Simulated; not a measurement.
# Sn_P (site 2) in SnP2O7 (P-1), charge −1

Wanted: the geometry of Sn_P (site 2) at charge −1 in SnP2O7 (P-1), and the states that it brings. We take a cell of 80 host atoms with 1 P taken out and 1 Sn put in.

Calculated with an electronic-structure code; plane-wave PAW DFT, PBEsol; relaxation and single points of a defect supercell at fixed charge in a uniform background.

## Step 1: The structure

The cell holds 80 atoms: 9 Sn, 15 P and 56 O. Cell: a = 13.590 Å, b = 10.078 Å, c = 10.063 Å, α = 119.1°, β = 111.6°, γ = 89.7°. It derives from SnP2O7 (space group P-1). Nearest the centre at fractional (0.639, 0.206, 0.683): Sn11 at 0.00 Å, O43 at 1.51 Å, O75 at 1.53 Å, O47 at 1.53 Å, O39 at 1.60 Å, P15 at 3.00 Å, O33 at 3.17 Å, Sn7 at 3.28 Å. The cell carries charge −1.

The host's dielectric constants go in as inputs: (2.80, 2.77, 2.75) for the electrons alone, principal values (6.08, 6.10, 6.49) with the ions, computed on the host (DFPT, PBEsol).

The cell's shortest repeat is 10.1 Å.

## Step 2: Relaxing the atoms, PBEsol

Each atom starts 0.05 Å or so off its site in a random direction. Forces are taken at one point at (¼, ¼, ¼). The cell holds 1 electron more than the neutral one, with a uniform background that keeps it neutral on the whole.

File qm1.relax/input.yaml:

```yaml
crystal:
  lattice:
    - [-4.79405596, 9.90479183, 7.97434324]
    - [5.1340544, -3.74162659, 7.82332992]
    - [5.06851155, 3.70418079, -7.86518711]
  atoms:
    - { symbol: Sn, position: [0.47326112, 0.48770827, 0.22837775] }
    - { symbol: Sn, position: [0.47326112, 0.98770827, 0.72837775] }
    - { symbol: Sn, position: [0.97326112, 0.48770827, 0.72837775] }
    - { symbol: Sn, position: [0.97326112, 0.98770827, 0.22837775] }
    - { symbol: Sn, position: [0.02673888, 0.01229173, 0.77162225] }
    - { symbol: Sn, position: [0.02673888, 0.51229173, 0.27162225] }
    - { symbol: Sn, position: [0.52673888, 0.01229173, 0.27162225] }
    - { symbol: Sn, position: [0.52673888, 0.51229173, 0.77162225] }
    - { symbol: P, position: [0.1388048, 0.20587547, 0.18276217] }
    - { symbol: P, position: [0.1388048, 0.70587547, 0.68276217] }
    - { symbol: Sn, position: [0.6388048, 0.20587547, 0.68276217] }
    - { symbol: P, position: [0.6388048, 0.70587547, 0.18276217] }
    - { symbol: P, position: [0.38167676, 0.29539679, 0.36116541] }
    - { symbol: P, position: [0.38167676, 0.79539679, 0.86116541] }
    - { symbol: P, position: [0.88167676, 0.29539679, 0.86116541] }
    - { symbol: P, position: [0.88167676, 0.79539679, 0.36116541] }
    - { symbol: P, position: [0.11832324, 0.20460321, 0.63883459] }
    - { symbol: P, position: [0.11832324, 0.70460321, 0.13883459] }
    - { symbol: P, position: [0.61832324, 0.20460321, 0.13883459] }
    - { symbol: P, position: [0.61832324, 0.70460321, 0.63883459] }
    - { symbol: P, position: [0.3611952, 0.29412453, 0.81723783] }
    - { symbol: P, position: [0.3611952, 0.79412453, 0.31723783] }
    - { symbol: P, position: [0.8611952, 0.29412453, 0.31723783] }
    - { symbol: P, position: [0.8611952, 0.79412453, 0.81723783] }
    - { symbol: O, position: [0.38244246, 0.32553944, 0.2267185] }
    - { symbol: O, position: [0.38244246, 0.82553944, 0.7267185] }
    - { symbol: O, position: [0.88244246, 0.32553944, 0.7267185] }
    - { symbol: O, position: [0.88244246, 0.82553944, 0.2267185] }
    - { symbol: O, position: [0.36769669, 0.41585499, 0.98953469] }
    - { symbol: O, position: [0.36769669, 0.91585499, 0.48953469] }
    - { symbol: O, position: [0.86769669, 0.41585499, 0.48953469] }
    - { symbol: O, position: [0.86769669, 0.91585499, 0.98953469] }
    - { symbol: O, position: [0.43911721, 0.16736697, 0.36824172] }
    - { symbol: O, position: [0.43911721, 0.66736697, 0.86824172] }
    - { symbol: O, position: [0.93911721, 0.16736697, 0.86824172] }
    - { symbol: O, position: [0.93911721, 0.66736697, 0.36824172] }
    - { symbol: O, position: [0.25897845, 0.23072713, 0.31210737] }
    - { symbol: O, position: [0.25897845, 0.73072713, 0.81210737] }
    - { symbol: O, position: [0.75897845, 0.23072713, 0.81210737] }
    - { symbol: O, position: [0.75897845, 0.73072713, 0.31210737] }
    - { symbol: O, position: [0.06917027, 0.15175757, 0.2422169] }
    - { symbol: O, position: [0.06917027, 0.65175757, 0.7422169] }
    - { symbol: O, position: [0.56917027, 0.15175757, 0.7422169] }
    - { symbol: O, position: [0.56917027, 0.65175757, 0.2422169] }
    - { symbol: O, position: [0.1225848, 0.36178718, 0.19702219] }
    - { symbol: O, position: [0.1225848, 0.86178718, 0.69702219] }
    - { symbol: O, position: [0.6225848, 0.36178718, 0.69702219] }
    - { symbol: O, position: [0.6225848, 0.86178718, 0.19702219] }
    - { symbol: O, position: [0.08003706, 0.05585704, 0.46661837] }
    - { symbol: O, position: [0.08003706, 0.55585704, 0.96661837] }
    - { symbol: O, position: [0.58003706, 0.05585704, 0.96661837] }
    - { symbol: O, position: [0.58003706, 0.55585704, 0.46661837] }
    - { symbol: O, position: [0.41996294, 0.44414296, 0.53338163] }
    - { symbol: O, position: [0.41996294, 0.94414296, 0.03338163] }
    - { symbol: O, position: [0.91996294, 0.44414296, 0.03338163] }
    - { symbol: O, position: [0.91996294, 0.94414296, 0.53338163] }
    - { symbol: O, position: [0.3774152, 0.13821282, 0.80297781] }
    - { symbol: O, position: [0.3774152, 0.63821282, 0.30297781] }
    - { symbol: O, position: [0.8774152, 0.13821282, 0.30297781] }
    - { symbol: O, position: [0.8774152, 0.63821282, 0.80297781] }
    - { symbol: O, position: [0.43082973, 0.34824243, 0.7577831] }
    - { symbol: O, position: [0.43082973, 0.84824243, 0.2577831] }
    - { symbol: O, position: [0.93082973, 0.34824243, 0.2577831] }
    - { symbol: O, position: [0.93082973, 0.84824243, 0.7577831] }
    - { symbol: O, position: [0.24102155, 0.26927287, 0.68789263] }
    - { symbol: O, position: [0.24102155, 0.76927287, 0.18789263] }
    - { symbol: O, position: [0.74102155, 0.26927287, 0.18789263] }
    - { symbol: O, position: [0.74102155, 0.76927287, 0.68789263] }
    - { symbol: O, position: [0.06088279, 0.33263303, 0.63175828] }
    - { symbol: O, position: [0.06088279, 0.83263303, 0.13175828] }
    - { symbol: O, position: [0.56088279, 0.33263303, 0.13175828] }
    - { symbol: O, position: [0.56088279, 0.83263303, 0.63175828] }
    - { symbol: O, position: [0.13230331, 0.08414501, 0.01046531] }
    - { symbol: O, position: [0.13230331, 0.58414501, 0.51046531] }
    - { symbol: O, position: [0.63230331, 0.08414501, 0.51046531] }
    - { symbol: O, position: [0.63230331, 0.58414501, 0.01046531] }
    - { symbol: O, position: [0.11755754, 0.17446056, 0.7732815] }
    - { symbol: O, position: [0.11755754, 0.67446056, 0.2732815] }
    - { symbol: O, position: [0.61755754, 0.17446056, 0.2732815] }
    - { symbol: O, position: [0.61755754, 0.67446056, 0.7732815] }
  host:
    repeats: [1, 1, 1]
    atoms:
      - { symbol: Sn, position: [0.47326112, 0.48770827, 0.22837775] }
      - { symbol: Sn, position: [0.47326112, 0.98770827, 0.72837775] }
      # ... 78 more atoms of the perfect host
total_charge: -1
basis:
  ecutwfc: 420
  xc_grid: 2
hamiltonian:
  xc: pbesol
kpoints:
  mp_grid: { grid: [1, 1, 1], shift: [0.25, 0.25, 0.25] }
scf:
  occupations: { method: fixed }
  max_iter: 80
output:
  forces: true
  charged_corrections:
    epsilon: [2.8, 2.77, 2.75]
    static_epsilon: [[6.3, 0.2, -0.02], [0.2, 6.28, -0.03], [-0.02, -0.03, 6.1]]
    defect_position: [0.638805, 0.205875, 0.682762]
relax:
  f_tol: 0.02
  max_steps: 80
  random_displacement: { amplitude: 0.05, seed: 8017 }
checkpoint:
  write: "../qm1.relax.run"
  compress: false
  write_wavefunctions: true
  write_every: 100000
```

Run with:

```bash
$ dft run input.yaml --threads 4 --pin off --max-ram 7536MiB --backend cpu --events-out ev --progress --plain --runs-dir out
```

Numbers of over 12 decimals in the logs are rounded to 6 here.

Output:

```text
[... repeated set-up lines and file paths are left out, and long positions are rounded to six places ...]
Engine: dft, aarch64-unknown-linux-gnu
Pseudopotentials: kind: paw
Pseudopotential: Sn, paw, valence charge 14, recommended cutoff 420 eV (normal), Sn.paw
Pseudopotential: P, paw, valence charge 5, recommended cutoff 420 eV (normal), P.paw
Pseudopotential: O, paw, valence charge 6, recommended cutoff 420 eV (normal), O.paw
Functional definition: PBEsol
  exchange = pbesol_x
  correlation = pbesol_c
Crystal: 80 atoms, lattice volume = 1093.435 Å³
Basis set: ecut = 420 eV, 21345 PW (Γ), exchange–correlation on 192×144×144 points (8 copies of the dense FFT grid, shifted against one another)
Bands: 349, of which v1, the nominal top of the filled ones, is band 269 counted from 1 (268 counted from 0)
Symmetry: 1 space group operations
k-points: 1
Non-local potential: Sn, projectors of the file, l = 0: 2, l = 1: 2, l = 2: 2, l = 3: 2
Non-local potential: P, projectors of the file, l = 0: 2, l = 1: 2, l = 2: 2
Non-local potential: O, projectors of the file, l = 0: 2, l = 1: 2, l = 2: 1
PAW form: soft (Blöchl's): semilocal exchange-correlation on the pseudo side does not see the compensation charge
PAW frozen core: Sn, regenerated for the run's functional, and the local potential with it (the file was generated under x = pbe(κ = 0.804, μ = 0.219515), c = pbe(β = 0.066725))
PAW frozen core: P, regenerated for the run's functional, and the local potential with it (the file was generated under x = pbe(κ = 0.804, μ = 0.219515), c = pbe(β = 0.066725))
PAW frozen core: O, regenerated for the run's functional, and the local potential with it (the file was generated under x = pbe(κ = 0.804, μ = 0.219515), c = pbe(β = 0.066725))
PAW one-centre angular grid: Sn, 590 points (default); XC on 64 Gauss nodes
PAW one-centre angular grid: P, 110 points (default); XC on 64 Gauss nodes
PAW one-centre angular grid: O, 110 points (default); XC on 64 Gauss nodes
Initial density: superposition of atomic densities (neutral atoms scaled as one to the charged cell's electrons: chi_scale 0, normalization atom), corrected by the library's trained network
Initial wavefunctions: pseudopotential atomic-orbital guess
Functional: x = pbesol(κ = 0.804, μ = 0.123457), c = pbesol(β = 0.046)
SCF iter   1: F=—  HF=-96050.596918 eV  |F-HF|=—  |Δ(HF+E_count)|=         —  Δρ=1.53e-2  dr2=1.94e0  ethr=1.77e-3  ⟨swp⟩=5.0  Hψ=1271  notcnv=0  defer=77
preconditioner: auto → Resta (q_TF=auto, 2.424 Å⁻¹)  ε∞=3.0  [insulator: Δε(μ)=3.191 eV  Ē_g=18.239 eV  n_scr=266 (ndim 8)  ℏωp=26.0 eV  f_vac=0.208  ε∞_Penn≈3.0]
SCF iter   2: F=—  HF=-96050.043025 eV  |F-HF|=—  |Δ(HF+E_count)|=   5.54e-1  Δρ=3.07e-3  dr2=8.91e-2  ethr=3.61e-4  ⟨swp⟩=3.0  Hψ=531  notcnv=0  defer=78
SCF iter   3: F=—  HF=-96050.028991 eV  |F-HF|=—  |Δ(HF+E_count)|=   1.40e-2  Δρ=1.40e-3  dr2=2.66e-2  ethr=1.66e-5  ⟨swp⟩=3.0  Hψ=556  notcnv=0  defer=78
SCF iter   4: F=—  HF=-96050.026968 eV  |F-HF|=—  |Δ(HF+E_count)|=   2.02e-3  Δρ=6.16e-4  dr2=4.04e-3  ethr=4.94e-6  ⟨swp⟩=3.0  Hψ=546  notcnv=0  defer=78
SCF iter   5: F=—  HF=-96050.027256 eV  |F-HF|=—  |Δ(HF+E_count)|=   2.88e-4  Δρ=2.40e-4  dr2=7.04e-4  ethr=7.51e-7  ⟨swp⟩=3.0  Hψ=553  notcnv=0  defer=78
SCF iter   6: F=—  HF=-96050.027460 eV  |F-HF|=—  |Δ(HF+E_count)|=   2.04e-4  Δρ=7.80e-5  dr2=7.70e-5  ethr=1.31e-7  ⟨swp⟩=3.0  Hψ=461  notcnv=0  defer=78
SCF iter   7: F=—  HF=-96050.027549 eV  |F-HF|=—  |Δ(HF+E_count)|=   8.98e-5  Δρ=5.79e-5  dr2=3.14e-5  ethr=1.43e-8  ⟨swp⟩=3.0  Hψ=570  notcnv=0  defer=78
SCF iter   8: F=-96050.027555 eV  HF=-96050.027553 eV  |F-HF|=2.44e-6  |Δ(HF+E_count)|=   3.38e-6  Δρ=1.14e-5  dr2=1.44e-6  ethr=1.86e-9  ⟨swp⟩=5.0  Hψ=1326  notcnv=0
SCF 1 converged in 8 iterations: F = -96050.027555 eV  dr2 = 1.44e-6
  greatest PAW one-centre occupation: 1.002 electrons in one spin orbital (limit 2), on the Sn atom at site 10 (counted from 0), in its partial waves of l = 2
relax step   1: F+E_penalty+E_count = -96050.02755522 eV  Δ(F+E_penalty+E_count) = +0.000e0 eV  max|allowed force component| = 3.657e1 eV/Å  Δτ_max = 0.0000 Å  (8 SCF iters, dr2 threshold 1.00e-5 eV, accepted)
[... the SCF cycles and remarks between the steps are left out from here to the last step ...]
relax step   2: F+E_penalty+E_count = -96065.50482956 eV  Δ(F+E_penalty+E_count) = -1.548e1 eV  max|allowed force component| = 1.070e1 eV/Å  Δτ_max = 0.1964 Å  (6 SCF iters, dr2 threshold 1.00e-4 eV, accepted)
relax step   3: F+E_penalty+E_count = -96070.52095045 eV  Δ(F+E_penalty+E_count) = -5.016e0 eV  max|allowed force component| = 3.076e0 eV/Å  Δτ_max = 0.1503 Å  (7 SCF iters, dr2 threshold 1.00e-4 eV, accepted)
relax step   4: F+E_penalty+E_count = -96071.64306527 eV  Δ(F+E_penalty+E_count) = -1.122e0 eV  max|allowed force component| = 7.501e-1 eV/Å  Δτ_max = 0.1577 Å  (6 SCF iters, dr2 threshold 1.00e-4 eV, accepted)
relax step   5: F+E_penalty+E_count = -96071.79640993 eV  Δ(F+E_penalty+E_count) = -1.533e-1 eV  max|allowed force component| = 1.017e0 eV/Å  Δτ_max = 0.2000 Å  (7 SCF iters, dr2 threshold 3.52e-5 eV, accepted)
relax step   6: F+E_penalty+E_count = -96071.85581741 eV  Δ(F+E_penalty+E_count) = -5.941e-2 eV  max|allowed force component| = 4.462e-1 eV/Å  Δτ_max = 0.1397 Å  (7 SCF iters, dr2 threshold 6.47e-5 eV, accepted)
relax step   7: F+E_penalty+E_count = -96071.90505166 eV  Δ(F+E_penalty+E_count) = -4.923e-2 eV  max|allowed force component| = 8.097e-2 eV/Å  Δτ_max = 0.0537 Å  (6 SCF iters, dr2 threshold 3.83e-5 eV, accepted)
relax step   8: F+E_penalty+E_count = -96071.90863102 eV  Δ(F+E_penalty+E_count) = -3.579e-3 eV  max|allowed force component| = 6.729e-2 eV/Å  Δτ_max = 0.0263 Å  (8 SCF iters, dr2 threshold 4.10e-7 eV, accepted)
relax step   9: F+E_penalty+E_count = -96071.90910648 eV  Δ(F+E_penalty+E_count) = -4.755e-4 eV  max|allowed force component| = 6.882e-2 eV/Å  Δτ_max = 0.0191 Å  (8 SCF iters, accepted)
relax step  10: F+E_penalty+E_count = -96071.90988837 eV  Δ(F+E_penalty+E_count) = -7.819e-4 eV  max|allowed force component| = 1.063e-2 eV/Å  Δτ_max = 0.0062 Å  (5 SCF iters, dr2 threshold 3.27e-6 eV, accepted)
iter 1 solved again at ethr=3.13e-10 eV; its pass at ethr=3.10e-3 eV (dr2=1.68e-6 eV) is discarded
SCF iter   1: F=—  HF=-96071.909878 eV  |F-HF|=—  |Δ(HF+E_count)|=         —  Δρ=1.27e-5  dr2=1.68e-6  ethr=3.13e-10  ⟨swp⟩=1.0  Hψ=792  notcnv=0  defer=78
SCF iter   2: F=—  HF=-96071.909889 eV  |F-HF|=—  |Δ(HF+E_count)|=   1.09e-5  Δρ=5.68e-6  dr2=4.73e-7  ethr=3.13e-10  ⟨swp⟩=3.0  Hψ=450  notcnv=0  defer=78
SCF iter   3: F=—  HF=-96071.909889 eV  |F-HF|=—  |Δ(HF+E_count)|=   4.23e-8  Δρ=3.28e-6  dr2=1.89e-7  ethr=8.79e-11  ⟨swp⟩=3.0  Hψ=482  notcnv=0  defer=78
SCF iter   4: F=-96071.909889 eV  HF=-96071.909889 eV  |F-HF|=1.52e-8  |Δ(HF+E_count)|=   6.74e-8  Δρ=1.70e-6  dr2=2.78e-8  ethr=1.86e-11  ⟨swp⟩=6.0  Hψ=1084  notcnv=0
SCF 11 converged in 4 iterations: F = -96071.909889 eV  dr2 = 2.78e-8
relax step  11: F+E_penalty+E_count = -96071.90988904 eV  Δ(F+E_penalty+E_count) = -6.747e-7 eV  max|allowed force component| = 1.091e-2 eV/Å  Δτ_max = 0.0000 Å  (4 SCF iters, accepted)
NSCF: frozen V_eff on 1 k-points
the band table was solved once a step of the walk had ended and its energy, with any forces and stress, was formed, with the checks that follow a solve (1707 applications of the Hamiltonian). They found nothing against the state; [...]
SCF converged after 4 iterations
Free energy (F): -96071.909889 eV
Harris-Foulkes:  -96071.909889 eV  (|F-HF|=1.52e-8)
Internal energy: -96071.909889 eV  (E = F + TS)
E sigma→0 (E₀):  -96071.909889 eV
Fermi energy:    3.886380 eV
--- Per-component energies (eV) ---
  E_band       = -3168.259603
  E_kinetic    = 12796.055108
  E_local      = -41922.395316  (includes V_loc(G=0)·N_el)
  E_nonlocal   = 2932.520689
  E_hartree    = 17785.820705
  E_xc         = -8407.506582
  E_vxc        = -7025.048024  (∫ρ·V_xc dr)
  E_paw        = -53575.433460  (= ΣΔE_a)
  E_vpaw       = -5521.171717  (= ΣTr[D̂ρ^β])
  E_aug_tail   = 0.140031  (compensation charges beyond the density's cutoff)
  E_ewald      = -25686.342185
  E_core_change = 5.231122  (= ΣΔE_core)
  E_smearing   = -0.000000  (= −TS)
  E_closure    = -0.000000  (closes the sum)
  E_deformation_potential = -12.042317  (in the stress; not in F)
  Σ components = -96071.909889   (vs F -96071.909889, Δ=0.00e0)
--- Forces (eV/Å), atoms counted from 1 ---
  atom   1  Sn     0.00152486    -0.00542307    -0.00404146
  atom   2  Sn    -0.00110896    -0.00436412    -0.00191070
  [... 4 atoms left out ...]
  atom   7  Sn     0.00221972    -0.01016642    -0.00264025
  atom   8  Sn    -0.00095272    -0.00765201    -0.00910356
  [... 2 atoms left out ...]
  atom  11  Sn     0.00234094    -0.00797100    -0.00308821
  [... 3 atoms left out ...]
  atom  15  P     -0.00258885    -0.00412584     0.00578154
  [... 11 atoms left out ...]
  atom  27  O      0.00077672    -0.00001775     0.00327834
  [... 5 atoms left out ...]
  atom  33  O     -0.00170871    -0.00092651     0.00172572
  [... 5 atoms left out ...]
  atom  39  O     -0.00033493     0.00242304    -0.00256234
  [... 3 atoms left out ...]
  atom  43  O     -0.00081008     0.00417628    -0.00141491
  [... 3 atoms left out ...]
  atom  47  O     -0.00316246     0.00954014     0.00245083
  [... 27 atoms left out ...]
  atom  75  O     -0.00077636     0.00899083     0.00208238
  [... 5 atoms left out ...]
  max |Σ_I F_I| component: 1.67e-5 eV/Å
--- Charged-cell corrections in eV (Makov–Payne, q = -1.000 e, ε = [[6.300, 0.200, -0.020], [0.200, 6.280, -0.030], [-0.020, -0.030, 6.100]]) ---
  F (periodic)     = -96071.909889  (uncorrected; the corrections below are reported, never added to it)
  E_corr1          = +0.313236  (monopole, q²α_M/2ε̄L, of the cell on which ε is isotropic)
  F Makov-Payne    = -96071.596653  (F + E_corr1; no measured alignment; for a localised charge, not one spread in a band: unchecked)
  no potential alignment in this run, which stands beside a crystal: run the host's input off dft write-host-input, and read the two finished runs by dft place-levels (neither reads a slab, a wire or a sheet, whose cell leaves a vacuum)
--- Band table (eV) ---
  k-point 0: bands = ["-17.9221", "-17.8067", "-17.7959", "-17.7465", [... 341 left out ...] "14.4756", "14.5157", "14.5593", "14.6015"]
--- Relaxed structure (11 steps of the walk, 11 accepted, 0 SCFs on fresh bases) ---
  F+E_penalty+E_count = -96071.90988904 eV   max|allowed force component| = 1.091e-2 eV/Å
  atoms:
    - { symbol: Sn, position: [0.476102, 0.488948, 0.230229] }
    - { symbol: Sn, position: [0.465856, 0.991484, 0.730080] }
    [... 4 atoms left out ...]
    - { symbol: Sn, position: [0.526630, 0.002284, 0.262649] }
    - { symbol: Sn, position: [0.527834, 0.520265, 0.770305] }
    [... 2 atoms left out ...]
    - { symbol: Sn, position: [0.636280, 0.205685, 0.679408] }
    [... 3 atoms left out ...]
    - { symbol: P, position: [0.889293, 0.297467, 0.872173] }
    [... 11 atoms left out ...]
    - { symbol: O, position: [0.874607, 0.330643, 0.732082] }
    [... 5 atoms left out ...]
    - { symbol: O, position: [0.447298, 0.172024, 0.378239] }
    [... 5 atoms left out ...]
    - { symbol: O, position: [0.780839, 0.210957, 0.833475] }
    [... 3 atoms left out ...]
    - { symbol: O, position: [0.562993, 0.172390, 0.792782] }
    [... 3 atoms left out ...]
    - { symbol: O, position: [0.630978, 0.402683, 0.694170] }
    [... 27 atoms left out ...]
    - { symbol: O, position: [0.631865, 0.034830, 0.475412] }
    [... 5 atoms left out ...]
```

Elapsed: 3.4 min, on 4 threads of Arm Neoverse V1, shared host; peak memory 2.4 GiB; 13 min of CPU time.

Step by step:

| step | energy less that of the first step (eV) | largest force component (eV/Å) |
| --- | --- | --- |
| 1 | 0.0000 | 36.5662 |
| 2 | -15.4773 | 10.6972 |
| 3 | -20.4934 | 3.0764 |
| 4 | -21.6155 | 0.7501 |
| 5 | -21.7689 | 1.0174 |
| 6 | -21.8283 | 0.4462 |
| 7 | -21.8775 | 0.0810 |
| 8 | -21.8811 | 0.0673 |
| 9 | -21.8816 | 0.0688 |
| 10 | -21.8823 | 0.0106 |
| 11 | -21.8823 | 0.0109 |

The atoms that moved most (Å, from the sites as typed, ahead of the random displacement, the mean shift of all atoms taken out):

| atom | dx | dy | dz | length |
| --- | --- | --- | --- | --- |
| O43 | 0.392 | 0.053 | -0.289 | 0.490 |
| O75 | -0.429 | 0.055 | -0.117 | 0.448 |
| O47 | 0.155 | -0.076 | 0.406 | 0.441 |
| O35 | 0.085 | 0.280 | 0.306 | 0.424 |
| O39 | -0.098 | 0.374 | -0.152 | 0.415 |
| O80 | 0.206 | -0.143 | 0.073 | 0.261 |
| O48 | -0.195 | -0.100 | 0.051 | 0.225 |
| O65 | 0.173 | -0.086 | 0.104 | 0.220 |

The largest force component ends at 0.0109 eV/Å, within the tolerance of 0.02 eV/Å. The energy fell by 21.88 eV, counted from the randomly displaced start.

Neighbours of Sn11 at the end:

| atom | distance (Å) |
| --- | --- |
| O43 | 1.902 |
| O75 | 1.911 |
| O47 | 1.920 |
| O39 | 1.986 |
| O33 | 3.029 |
| P15 | 3.133 |
| O27 | 3.238 |
| Sn7 | 3.328 |
| Sn8 | 3.344 |
| O61 | 3.347 |

[end of part 1 of 2]

[Logs are printed without paths, hosts, clocks, repeated set-up lines and the standing remarks that a program may print on its own settings, such as how far it seeks lower states.]

[Hosts, paths, dates, database ids (printed as entryN), source tags and the programs' standing remarks are cut or masked in the printed files.]

[A defect's name tells the site on which it was built; relaxed atoms can leave that site.]

[For some hosts the program warned that the k-mesh of the response run may be too coarse for force constants and the static dielectric constant; such warnings are not shown here.]
